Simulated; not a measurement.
# ScAg (Pm-3m): heat capacity C_V against temperature, fitted and tested on a withheld row

System: ScAg (Pm-3m), 1 Sc and 1 Ag in the cell. Cell as run: a = 3.382, b = 3.382, c = 3.382 Å, angles 90.0, 90.0, 90.0°, 2 atoms. From the study “ScAg (Pm-3m): from the cell to its phonons”.

Method: DFT PBEsol, scalar-relativistic, plane waves, PAW; PAW set soft_1. Settings shared by all rows: cutoff 420 eV, 12×12×12 k-mesh, 4×4×4 q-mesh, Methfessel-Paxton occupations, smearing width 0.2 eV, PAW set soft 1. These are harmonic frequencies at zero temperature: anharmonic shifts, linewidths and thermal expansion are left out.

Harmonic thermodynamic functions per atom, from the density of states. Interpolated from a 4×4×4 q mesh.

The table, with one value held back:

```tsv
temperature (K)	heat capacity C_V (J/mol-atom/K)
0	0.00
50	10.95
100	18.65
200	22.99
300	24.04
400	24.42
500	24.61
600	24.71
700	24.77
800	24.81
900	24.84
1000	?
```

Q: What heat capacity C_V should the row at temperature = 1000 K hold? Fit a suitable law to the other rows.

**Law.** At high temperature the harmonic heat capacity approaches 3R as C_V = 3R (1 − Θ²/20T² + b/T⁴), a parabola in 1/T², with Θ the second-moment Debye temperature. Only rows above 0.85 × 3R are used. In symbols, C_V = c0 + c1 w + c2 w², w = 10⁴/T², with heat capacity C_V in J/mol-atom/K.

**Fit.** Least squares on 8 rows gives c0 = 24.9413, c1 = -8.4087 and c2 = 2.419.

```tsv
temperature (K)	w	computed	fit	computed − fit
200	0.25	22.99	22.990	0.000
300	0.11111	24.04	24.037	0.003
400	0.0625	24.42	24.425	-0.005
500	0.04	24.61	24.609	0.001
600	0.027778	24.71	24.710	0.000
700	0.020408	24.77	24.771	-0.001
800	0.015625	24.81	24.811	-0.001
900	0.012346	24.84	24.838	0.002
```

The intercept, 24.94, stands against 3R = 24.94 J/(mol K). From the linear term, Θ = √(−20 × 10⁴ c1 / c0) = 260 K.

**Prediction.** At temperature = 1000 K, w = 0.01, so the law predicts 24.857 J/mol-atom/K. The computed value is 24.86 J/mol-atom/K, within one unit of its last digit of the prediction. The row lies beyond the fitted rows, so this is an extrapolation. The miss is of the size of the rounding of the printed values.

Measured cost: 4.2 min on 4 threads of Arm Neoverse V2, shared host (DFPT phonons, PBEsol, ScAg, 2 atoms, k-mesh 12×12×12, cutoff 420 eV, q-mesh 4×4×4).

[Logs are printed without paths, hosts, clocks, repeated set-up lines and the standing remarks that a program may print on its own settings, such as how far it seeks lower states.]

[Hosts, paths, dates, database ids (printed as entryN), source tags and the programs' standing remarks are cut or masked in the printed files.]
